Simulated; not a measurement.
# How well the gap of BiOBr (P4/nmm) can be computed

Aim: a best estimate of the quasiparticle gap of BiOBr (P4/nmm), with each correction and its cost laid out.

Method: density functionals, hybrids, G0W0, plane waves, PAW.

The database entry behind the starting cell differs from later determinations by our own check (0.1 to 0.3 % short, probably kX units), so it need not match the best structure at ambient conditions.

**1. The starting structure**

Symmetry: P4/nmm, No. 129, tetragonal system. Conventional cell: a = 3.916 Å, b = 3.916 Å, c = 8.077 Å, α = 90.00°, β = 90.00°, γ = 90.00°. Bi has 4 O at 2.32 Å and 4 Br at 3.18 Å nearest. Nearest to Br lie 4 Bi at 3.18 Å. Nearest to O lie 4 Bi at 2.32 Å. Farther neighbours and most contacts between anions are not listed.

Structure file:

```cif
data_structure
_symmetry_space_group_name_H-M 'P4/nmm:1'
_symmetry_Int_Tables_number 129
_cell_length_a 3.9160
_cell_length_b 3.9160
_cell_length_c 8.0770
_cell_angle_alpha 90.000
_cell_angle_beta 90.000
_cell_angle_gamma 90.000
_cell_volume 123.86
loop_
_atom_site_label
_atom_site_type_symbol
_atom_site_symmetry_multiplicity
_atom_site_Wyckoff_symbol
_atom_site_fract_x
_atom_site_fract_y
_atom_site_fract_z
_atom_site_occupancy
Bi1 Bi 2 c 0.00000 0.50000 0.15400 1
Br1 Br 2 c 0.00000 0.50000 0.65300 1
O1 O 2 a 0.00000 0.00000 0.00000 1
```

The cell and positions come from the Crystallography Open Database and are kept as given unless a step says otherwise. Spin-orbit coupling is left out unless a step names it. The default PAW set here is soft_2. Its files were made with PBE.

**2. LDA bands**

The cheap functional maps the bands first; the places of the edges decide which points the dearer methods must see.

This step: DFT, LDA, plane waves, PAW.

File input.yaml:

```yaml
crystal:
  lattice:
    - [3.916, 0.0, 0.0]
    - [0.0, 3.916, 0.0]
    - [0.0, 0.0, 8.077]
  atoms:
    - { symbol: Bi, position: [0.0, 0.5, 0.154] }
    - { symbol: Bi, position: [0.5, 0.0, 0.846] }
    - { symbol: Br, position: [0.0, 0.5, 0.653] }
    - { symbol: Br, position: [0.5, 0.0, 0.347] }
    - { symbol: O, position: [0.0, 0.0, 0.0] }
    - { symbol: O, position: [0.5, 0.5, 0.0] }
kpoints:
  mp_grid: { grid: [6, 6, 4] }
  band_path:
    path:
      - [[0.0, 0.0, 0.0], [0.0, 0.5, 0.0], [0.5, 0.5, 0.0], [0.0, 0.0, 0.0], [0.0, 0.0, 0.5], [0.0, 0.5, 0.5], [0.5, 0.5, 0.5], [0.0, 0.0, 0.5]]
      - [[0.0, 0.5, 0.0], [0.0, 0.5, 0.5]]
      - [[0.5, 0.5, 0.0], [0.5, 0.5, 0.5]]
    npoints: 10
hamiltonian:
  xc: lda
scf:
  occupations: { method: fermi_dirac, width: 0.02 }
  n_extra_bands: 6
output:
  eigenvalues: true
  forces: true
  stress: true
  write_density: true
  write_potential: true
  elf: true
  volumetric_format: npy
```

Run with:

```bash
$ dft run input.yaml --threads 3 --pin off --max-ram 64512MiB --backend cuda --events-out ev --progress --plain --runs-dir out --devices 1 --max-vram 24GiB  # rebuilt from the run's record
```

Numbers of over 12 decimals in the logs are rounded to 6 here.

The program printed:

```text
scf.n_extra_bands = 6 over 28 filled bands (N_el = 56.0): the run solves 34 bands
GPUs: using 1 of 1 available (devices: 1).
Engine: dft, x86_64-unknown-linux-gnu
Pseudopotentials: kind: paw
Pseudopotential: Bi, paw, valence charge 15, recommended cutoff 420 eV (normal), Bi.paw
Pseudopotential: Br, paw, valence charge 7, recommended cutoff 420 eV (normal), Br.paw
Pseudopotential: O, paw, valence charge 6, recommended cutoff 420 eV (normal), O.paw
Functional definition: SPW92
  exchange = slater_x
  correlation = pw_c
device memory: the entry about to start is reckoned to put 1.8 GiB on a device that reports 70.5 GiB free (of which the cap on the GPU budget leaves the run 24.0 GiB)
GPU FFT provider: cuFFT
GPU libraries: cuBLAS 13.8.2, cuFFT 12.4.0, cuSOLVER 12.3.4
Crystal: 6 atoms, lattice volume = 123.861 Å³
Basis set: ecut = 420 eV, 2419 PW (Γ)
Bands: 34, of which v1, the nominal top of the filled ones, is band 28 counted from 1 (27 counted from 0)
Symmetry: 16 space group operations
Space group: P4/nmm (ITA 129), of the structure as read, at distance tolerance 5.0e-5 Å
k-points: 30 of 144
Non-local potential: Bi, projectors of the file, l = 0: 2, l = 1: 2, l = 2: 2, l = 3: 2
Non-local potential: Br, projectors of the file, l = 0: 2, l = 1: 2, l = 2: 2
Non-local potential: O, projectors of the file, l = 0: 2, l = 1: 2, l = 2: 1
PAW form: soft (Blöchl's): semilocal exchange-correlation on the pseudo side does not see the compensation charge
PAW frozen core: Bi, regenerated for the run's functional, and the local potential with it (the file was generated under x = pbe(κ = 0.804, μ = 0.219515), c = pbe(β = 0.066725))
PAW frozen core: Br, regenerated for the run's functional, and the local potential with it (the file was generated under x = pbe(κ = 0.804, μ = 0.219515), c = pbe(β = 0.066725))
PAW frozen core: O, regenerated for the run's functional, and the local potential with it (the file was generated under x = pbe(κ = 0.804, μ = 0.219515), c = pbe(β = 0.066725))
PAW one-centre angular grid: Bi, 590 points (default); XC on 64 Gauss nodes
PAW one-centre angular grid: Br, 110 points (default); XC on 64 Gauss nodes
PAW one-centre angular grid: O, 110 points (default); XC on 64 Gauss nodes
Initial density: superposition of atomic densities (neutral atoms: chi_scale 0, normalization atom), corrected by the library's trained network
Initial wavefunctions: pseudopotential atomic-orbital guess
GPU buffer pool allocated for 39366 grid points (all kernels)
GPU transforms: local potential and band sums: pruned to the plane-wave sphere, on 27×27×54
Functional: x = slater, c = lda
SCF iter   1: F=—  HF=-30671.933052 eV  |F-HF|=—  |Δ(HF+E_count)|=         —  Δρ=1.13e-2  dr2=1.46e-1  ethr=1.77e-3  ⟨swp⟩=7.9  Hψ=4747  notcnv=0
preconditioner: auto → Resta (q_TF=auto, 2.390 Å⁻¹)  ε∞=3.4  [insulator: Δε(μ)=2.014 eV  Ē_g=16.276 eV  σ=0.020 eV  W_gap=1.00  n_scr=30 (ndim 8)  ℏωp=25.0 eV  f_vac=0.002  D(μ)=0.00/eV (n_scr^D=0)  ε∞_Penn≈3.4]
SCF iter   2: F=—  HF=-30671.904949 eV  |F-HF|=—  |Δ(HF+E_count)|=   2.81e-2  Δρ=4.39e-3  dr2=2.49e-2  ethr=2.61e-4  ⟨swp⟩=2.1  Hψ=1725  notcnv=0  defer=60
SCF iter   3: F=—  HF=-30671.899317 eV  |F-HF|=—  |Δ(HF+E_count)|=   5.63e-3  Δρ=8.69e-4  dr2=9.94e-4  ethr=4.45e-5  ⟨swp⟩=2.2  Hψ=1541  notcnv=0  defer=60
SCF iter   4: F=—  HF=-30671.898985 eV  |F-HF|=—  |Δ(HF+E_count)|=   3.32e-4  Δρ=9.61e-5  dr2=2.12e-5  ethr=1.77e-6  ⟨swp⟩=3.0  Hψ=1494  notcnv=0  defer=60
SCF iter   5: F=—  HF=-30671.899149 eV  |F-HF|=—  |Δ(HF+E_count)|=   1.64e-4  Δρ=3.24e-5  dr2=1.21e-6  ethr=3.79e-8  ⟨swp⟩=2.5  Hψ=1888  notcnv=0  defer=60
SCF iter   6: F=-30671.899149 eV  HF=-30671.899149 eV  |F-HF|=6.51e-8  |Δ(HF+E_count)|=   3.66e-8  Δρ=6.80e-6  dr2=9.05e-8  ethr=1.79e-10  ⟨swp⟩=16.7  Hψ=10252  notcnv=0
SCF 1 converged in 6 iterations: F = -30671.899149 eV  dr2 = 9.05e-8
[...]
device memory: the entry about to start is reckoned to put 4.3 GiB on a device that reports 71.0 GiB free (of which the cap on the GPU budget leaves the run 24.0 GiB)
NSCF: frozen V_eff on 93 k-points, pencils in batches of 32, up to order 152
SCF converged after 6 iterations
Free energy (F): -30671.899149 eV
Harris-Foulkes:  -30671.899149 eV  (|F-HF|=6.51e-8)
Internal energy: -30671.899149 eV  (E = F + TS)
E sigma→0 (E₀):  -30671.899149 eV
Fermi energy:    8.306097 eV
--- Per-component energies (eV) ---
  E_band       = -239.445950
  E_kinetic    = 1219.259034
  E_local      = -5452.994210  (includes V_loc(G=0)·N_el)
  E_nonlocal   = 1379.491108
  E_hartree    = 1989.996216
  E_xc         = -970.776235
  E_vxc        = -688.183022  (∫ρ·V_xc dr)
  E_paw        = -25321.046113  (= ΣΔE_a)
  E_vpaw       = -676.998164  (= ΣTr[D̂ρ^β])
  E_aug_tail   = 0.003955  (compensation charges beyond the density's cutoff)
  E_ewald      = -3516.430001
  E_core_change = 0.597096  (= ΣΔE_core)
  E_smearing   = -0.000000  (= −TS)
  E_closure    = 0.000000  (closes the sum)
  Σ components = -30671.899149   (vs F -30671.899149, Δ=0.00e0)
--- Forces (eV/Å), atoms counted from 1 ---
  atom   1  Bi     0.00000000     0.00000000    -0.05463397
  atom   2  Bi    -0.00000000     0.00000000     0.05463397
  atom   3  Br    -0.00000000     0.00000000     0.19224216
  atom   4  Br     0.00000000     0.00000000    -0.19224216
  atom   5  O      0.00000000     0.00000000     0.00000000
  atom   6  O     -0.00000000     0.00000000     0.00000000
  max |Σ_I F_I| component: 1.11e-16 eV/Å
--- Stress (GPa, compression-positive) ---
       -2.780043       0.000000      -0.000000
        0.000000      -2.780043       0.000000
       -0.000000       0.000000      -2.137687
  P = ⅓ Tr σ = -2.5659 GPa (-25.659 kbar)
--- Band table (eV; the first three rows and the last of 30) ---
  k-point 0: bands = [... 24 lower, 6.2317, 6.5008, 6.5008, 6.5691, 9.5244, 10.4353, 12.1103, 12.1103, ... 2 higher]
  k-point 1: bands = [... 24 lower, 6.2004, 6.6893, 6.6893, 6.8463, 9.3956, 10.0655, 12.0210, 12.0210, ... 2 higher]
  k-point 2: bands = [... 24 lower, 6.3014, 6.8157, 6.8157, 7.1213, 9.3356, 9.6180, 11.9350, 11.9350, ... 2 higher]
  k-point 29: bands = [... 24 lower, 6.1463, 6.1463, 6.2267, 6.2267, 11.2201, 11.2201, 12.4926, 12.4926, ... 2 higher]
```

Elapsed: 2.9 s, on 1 × NVIDIA H100 80GB HBM3 (shared by 3 runs) with 3 threads of AMD EPYC 7R13 (Zen 3), shared host; peak memory 1 GiB; 3.7 s of CPU time.

Numbers from this step:

```yaml
pressure: -2.566 GPa
filled_bands: 28
gap: 2.039 eV
valence_top_at: k = (0.000, 0.400, 0.500)
conduction_bottom_at: k = (0.000, 0.000, 0.400)
least_direct_gap: 2.214 eV
```

The gap is indirect, with the least direct gap 0.18 eV higher.

The electronic bands at the labelled points (eV, zero at the top of the highest nominally filled band):

```
    point  band 25  band 26  band 27  band 28  band 29  band 30  band 31  band 32
        Γ    -1.06    -0.79    -0.79    -0.72     2.23     3.14     4.82     4.82
  halfway    -0.64    -0.58    -0.34    -0.16     3.78     4.04     4.11     4.59
        X    -0.55    -0.55    -0.16    -0.16     4.22     4.22     4.76     4.76
  halfway    -0.97    -0.97    -0.97    -0.97     3.91     3.91     4.83     4.83
        M    -1.07    -1.07    -0.80    -0.80     3.23     3.23     4.98     4.98
  halfway    -0.88    -0.52    -0.40    -0.37     3.35     4.37     4.74     4.77
        Γ    -1.06    -0.79    -0.79    -0.72     2.23     3.14     4.82     4.82
  halfway    -1.09    -0.60    -0.60    -0.45     2.10     2.77     4.73     4.73
        Z    -0.99    -0.48    -0.48    -0.17     2.04     2.33     4.64     4.64
  halfway    -0.93    -0.52    -0.42    -0.26     3.58     3.83     4.66     4.70
        R    -0.56    -0.56    -0.12    -0.12     4.04     4.04     4.80     4.80
  halfway    -1.10    -1.10    -0.51    -0.51     3.52     3.52     5.27     5.27
        A    -1.15    -1.15    -1.07    -1.07     3.93     3.93     5.20     5.20
  halfway    -1.18    -1.05    -0.36    -0.30     3.00     4.22     4.96     5.12
        Z    -0.99    -0.48    -0.48    -0.17     2.04     2.33     4.64     4.64
jump to X    -0.55    -0.55    -0.16    -0.16     4.22     4.22     4.76     4.76
  halfway    -0.55    -0.55    -0.14    -0.14     4.13     4.13     4.78     4.78
        R    -0.56    -0.56    -0.12    -0.12     4.04     4.04     4.80     4.80
jump to M    -1.07    -1.07    -0.80    -0.80     3.23     3.23     4.98     4.98
  halfway    -1.07    -1.07    -0.97    -0.97     3.55     3.55     5.09     5.09
        A    -1.15    -1.15    -1.07    -1.07     3.93     3.93     5.20     5.20
```

Valence density in the ac plane at fractional y = 0.000, with atoms of Bi and Br and O within 0.2 Å of it. It is the smooth field of the valence electrons, not physical close to the nuclei.

Values in e/Å³, 24 rows by 14 columns, each cell a mean:
```
5.7 4.0 1.6 0.6 0.4 0.5 0.7 0.8 0.6 0.4 0.4 0.8 2.3 4.6
2.0 1.5 0.8 0.5 0.7 1.7 2.9 3.3 2.6 1.3 0.6 0.5 1.0 1.7
0.5 0.4 0.4 0.5 1.4 3.7 5.7 6.5 5.3 2.9 1.0 0.4 0.4 0.4
0.1 0.1 0.2 0.5 1.8 4.7 6.9 7.8 6.4 3.7 1.2 0.4 0.2 0.1
0.1 0.1 0.2 0.4 1.2 3.4 5.2 5.8 4.8 2.6 0.9 0.3 0.1 0.1
0.1 0.1 0.1 0.2 0.6 1.4 2.3 2.7 2.1 1.1 0.4 0.2 0.1 0.1
0.1 0.1 0.1 0.1 0.2 0.4 0.6 0.6 0.5 0.3 0.2 0.1 0.1 0.1
0.1 0.1 0.1 0.1 0.1 0.1 0.1 0.2 0.1 0.1 0.1 0.1 0.1 0.1
0.0 0.0 0.0 0.0 0.0 0.0 0.1 0.1 0.1 0.0 0.0 0.0 0.0 0.0
0.0 0.0 0.0 0.0 0.0 0.0 0.0 0.0 0.0 0.0 0.0 0.0 0.0 0.0
0.0 0.0 0.0 0.0 0.0 0.1 0.1 0.1 0.1 0.1 0.0 0.0 0.0 0.0
0.0 0.0 0.0 0.1 0.1 0.2 0.2 0.2 0.2 0.1 0.1 0.1 0.0 0.0
0.0 0.0 0.1 0.1 0.2 0.4 0.6 0.6 0.6 0.4 0.2 0.1 0.0 0.0
0.0 0.0 0.1 0.2 0.5 0.9 1.1 1.1 1.1 0.8 0.4 0.2 0.1 0.0
0.0 0.1 0.2 0.4 0.8 1.1 0.8 0.6 0.9 1.1 0.7 0.3 0.1 0.1
0.1 0.1 0.2 0.5 0.9 1.0 0.5 0.2 0.6 1.1 0.8 0.4 0.1 0.1
0.1 0.1 0.2 0.4 0.8 1.1 0.9 0.7 1.0 1.1 0.7 0.3 0.1 0.1
0.1 0.1 0.1 0.3 0.5 0.8 1.0 1.1 1.0 0.7 0.4 0.2 0.1 0.1
0.1 0.1 0.1 0.1 0.2 0.4 0.5 0.5 0.5 0.3 0.2 0.1 0.1 0.1
0.1 0.1 0.1 0.1 0.1 0.1 0.2 0.2 0.2 0.1 0.1 0.1 0.1 0.1
0.3 0.2 0.1 0.1 0.1 0.1 0.1 0.1 0.1 0.1 0.1 0.1 0.2 0.2
1.1 0.8 0.4 0.2 0.1 0.1 0.0 0.0 0.0 0.1 0.1 0.2 0.5 0.9
4.1 2.8 1.1 0.4 0.1 0.1 0.1 0.1 0.1 0.1 0.2 0.5 1.6 3.2
7.1 5.1 1.9 0.6 0.2 0.2 0.2 0.2 0.2 0.2 0.3 0.8 2.8 5.8
```
Columns run along a (3.9 Å), rows up along c (8.1 Å). Atoms in or near the plane, at fractional coordinates: Bi at (0.50, 0.85), Br at (0.50, 0.35), O at (0.00, 0.00).

Electrostatic potential energy in the ac plane at fractional y = 0.000, with atoms of Bi and Br and O within 0.2 Å of it. With pseudopotentials it is smooth inside the atoms' cores, unlike the true potential.

Ten even steps from '0' (-71 eV) to '9' (14 eV), each cell a mean:
```
34798776788864
67887422357887
99985100026899
99974000015899
99986200036899
99987533468999
99998877789999
99999999999999
99999999999999
99999999999999
99999999999999
99999999999999
99999988899999
99998643479999
99996200047999
99996100037999
99997310148999
99999754589999
99999988999999
99999999999999
99999999999999
88999999999998
45899999999975
24699988999853
```
Columns run along a (3.9 Å; values clipped at the 3rd and 97th percentile), rows up along c (8.1 Å). Atoms in or near the plane, at fractional coordinates: Bi at (0.50, 0.85), Br at (0.50, 0.35), O at (0.00, 0.00).

**3. LDA+SOC**

Spin-orbit coupling can split or shift the edges; a non-collinear run measures by how much.

This step: DFT, LDA with spin-orbit coupling, plane waves, PAW.

input.yaml, the sections that differ from step 2:

```yaml
kpoints:
  mp_grid: { grid: [6, 6, 4] }
  band_path:
    path:
      - [0.0, 0.0, 0.0]
      - [0.0, 0.5, 0.0]
      - [0.5, 0.5, 0.0]
      - [0.0, 0.0, 0.5]
      - [0.0, 0.5, 0.5]
      - [0.5, 0.5, 0.5]
      - [0.0, 0.4, 0.5]
      - [0.0, 0.0, 0.4]
    npoints: 1
scf:
  occupations: { method: fixed }
  n_extra_bands: 12
magnetization:
  noncollinear: true
  spin_orbit: true
output:
  eigenvalues: true
  forces: true
  stress: true
# crystal, hamiltonian: as in step 2
```

The program printed:

```text
[...]
GPUs: using 1 of 1 available (devices: 1).
[...]
non-collinear run that drives no moment, with spin-orbit: no starting moment large enough to seed its density (crystal.atoms[].spin), no starting occupations that ask for one, no magnetisation constraint and no magnetic field, so the semilocal B_xc is pinned to zero
[...]
k-point 0: bands = [... 52 lower, 6.6570, 6.6570, 6.7035, 6.7035, 9.1874, 9.1874, 9.6618, 9.6618, ... 8 higher]
  k-point 1: bands = [... 52 lower, 6.8358, 6.8358, 6.9456, 6.9456, 9.0612, 9.0612, 9.4257, 9.4257, ... 8 higher]
  k-point 2: bands = [... 52 lower, 6.9565, 6.9565, 7.1907, 7.1907, 9.0289, 9.0289, 9.0617, 9.0617, ... 8 higher]
  k-point 29: bands = [... 52 lower, 6.1420, 6.1420, 6.1420, 6.1420, 10.6511, 10.6511, 10.6511, 10.6511, ... 8 higher]
[key lines of the parts left out:]
SCF converged after 9 iterations
Magnetization: |M| = 0.0000 μB,  M = (+0.0000, +0.0000, +0.0000) μB
Free energy (F): -30751.529901 eV
Fermi energy:    7.242951 eV
P = ⅓ Tr σ = -2.1664 GPa (-21.664 kbar)
```

Wall time 5.2 s (1 × NVIDIA H100 80GB HBM3 (shared by 3 runs) with 3 threads); peak memory 1 GiB; 11 s of CPU time.

Numbers from this step:

```
pressure             : -2.166 GPa
gap                  : 1.698 eV
valence top at       : k = (0.000, 0.400, 0.500)
conduction bottom at : k = (0.000, 0.000, 0.400)
least direct gap     : 1.838 eV
```

The gap stands −0.34 eV against LDA.

**4. r2SCAN**

The meta-GGA depends on the orbitals through the kinetic-energy density, which usually opens the gap somewhat.

This step: DFT, r2SCAN, plane waves, PAW.

Edit input.yaml of step 3 so:

```diff
@@ -26,9 +26,6 @@
 hamiltonian:
-  xc: lda
+  xc: r2scan
 scf:
   occupations: { method: fixed }
-  n_extra_bands: 12
-magnetization:
-  noncollinear: true
-  spin_orbit: true
+  n_extra_bands: 6
 output:
```

The program printed:

```text
[...]
GPUs: using 1 of 1 available (devices: 1).
[...]
GPU FFT provider: cuFFT
GPU libraries: cuBLAS 13.8.2, cuFFT 12.4.0, cuSOLVER 12.3.4
Crystal: 6 atoms, lattice volume = 123.861 Å³
Basis set: ecut = 500 eV, 3133 PW (Γ), exchange–correlation on 120×120×240 points (64 copies of the dense FFT grid, shifted against one another)
[...]
k-point 0: bands = [... 24 lower, 6.2009, 6.4870, 6.4870, 6.6558, 10.1290, 11.0143, 12.7461, 12.7461, ... 2 higher]
  k-point 1: bands = [... 24 lower, 6.2286, 6.6631, 6.6631, 6.9026, 9.9951, 10.6925, 12.6607, 12.6607, ... 2 higher]
  k-point 2: bands = [... 24 lower, 6.3156, 6.7821, 6.7821, 7.1379, 9.8975, 10.3352, 12.5789, 12.5789, ... 2 higher]
  k-point 29: bands = [... 24 lower, 6.1310, 6.1310, 6.1696, 6.1696, 11.7856, 11.7856, 13.1569, 13.1569, ... 2 higher]
[key lines of the parts left out:]
SCF converged after 7 iterations
Free energy (F): -31547.212738 eV
Fermi energy:    7.296716 eV
P = ⅓ Tr σ = 1.4656 GPa (14.656 kbar)
```

It took 3.5 s on 1 × NVIDIA H100 80GB HBM3 (shared by 3 runs) with 3 threads; peak memory 1.1 GiB; 4.1 s of CPU time.

This step gave:

```yaml
pressure: 1.466 GPa
gap: 2.546 eV
valence_top_at: k = (0.000, 0.400, 0.500)
conduction_bottom_at: Z
least_direct_gap: 2.760 eV
```

The gap stands +0.51 eV against LDA.

**5. HSE06**

The screened hybrid is the usual rung above semilocal functionals: a quarter of exact exchange, cut off beyond a few ångström.

This step: DFT, HSE06, plane waves, PAW.

Edit input.yaml of step 4 so:

```diff
@@ -13,3 +13,3 @@
 kpoints:
-  mp_grid: { grid: [6, 6, 4] }
+  mp_grid: { grid: [4, 4, 2] }
   band_path:
@@ -26,3 +26,3 @@
 hamiltonian:
-  xc: r2scan
+  xc: hse06
 scf:
@@ -32,3 +32 @@
   eigenvalues: true
-  forces: true
-  stress: true
```

The program printed:

```text
[...]
GPUs: using 1 of 1 available (devices: 1).
[...]
davidson cushion auto → on  (no smearing: the cushion is to keep the highest requested band from converging to the state above it; pin scf.eigensolver.cushion to override)
[...]
GPU FFT provider: cuFFT
GPU libraries: cuBLAS 13.8.2, cuFFT 12.4.0, cuSOLVER 12.3.4
Crystal: 6 atoms, lattice volume = 123.861 Å³
Basis set: ecut = 420 eV, 2419 PW (Γ)
[...]
Fermi energy:    6.821188 eV
[...]
--- Band table (eV; the first three rows and the last of 12) ---
  k-point 0: bands = [... 24 lower, 5.7195, 6.0300, 6.0300, 6.2279, 10.2529, 11.1762, 12.9589, 12.9589, ... 2 higher]
  k-point 1: bands = [... 24 lower, 5.7619, 6.3399, 6.3399, 6.7341, 10.0128, 10.4434, 12.7821, 12.7821, ... 2 higher]
  k-point 2: bands = [... 24 lower, 6.1908, 6.3717, 6.4501, 6.7628, 11.8940, 12.1822, 12.1920, 12.7025, ... 2 higher]
  k-point 11: bands = [... 24 lower, 5.5089, 5.5089, 5.6300, 5.6300, 11.9430, 11.9430, 13.4360, 13.4360, ... 2 higher]
[key lines of the parts left out:]
Free energy (F): -31506.443570 eV
```

Wall time 9.5 s (1 × NVIDIA H100 80GB HBM3 (shared by 3 runs) with 3 threads); peak memory 1.3 GiB; 18 s of CPU time.

Numbers from this step:

* gap: 3.035 eV
* valence top at: k = (0.000, 0.400, 0.500)
* conduction bottom at: Z
* least direct gap: 3.279 eV

The gap stands +1.00 eV against LDA.

(Continued in part 2 of 3.)

[Paths, hosts, dates, memory and timing lines, banners, echoed tables and standing remarks are left out of the program output.]

[Logs are printed without paths, hosts, clocks, repeated set-up lines and the standing remarks that a program may print on its own settings, such as how far it seeks lower states.]

[Runs of the session that timed out or met a known fault of the program may be left out.]

[Cells called generated may have been cut or substituted from an entry of the Crystallography Open Database or the Materials Project.]

[Hosts, paths, dates, database ids (printed as entryN), source tags and the programs' standing remarks are cut or masked in the printed files.]
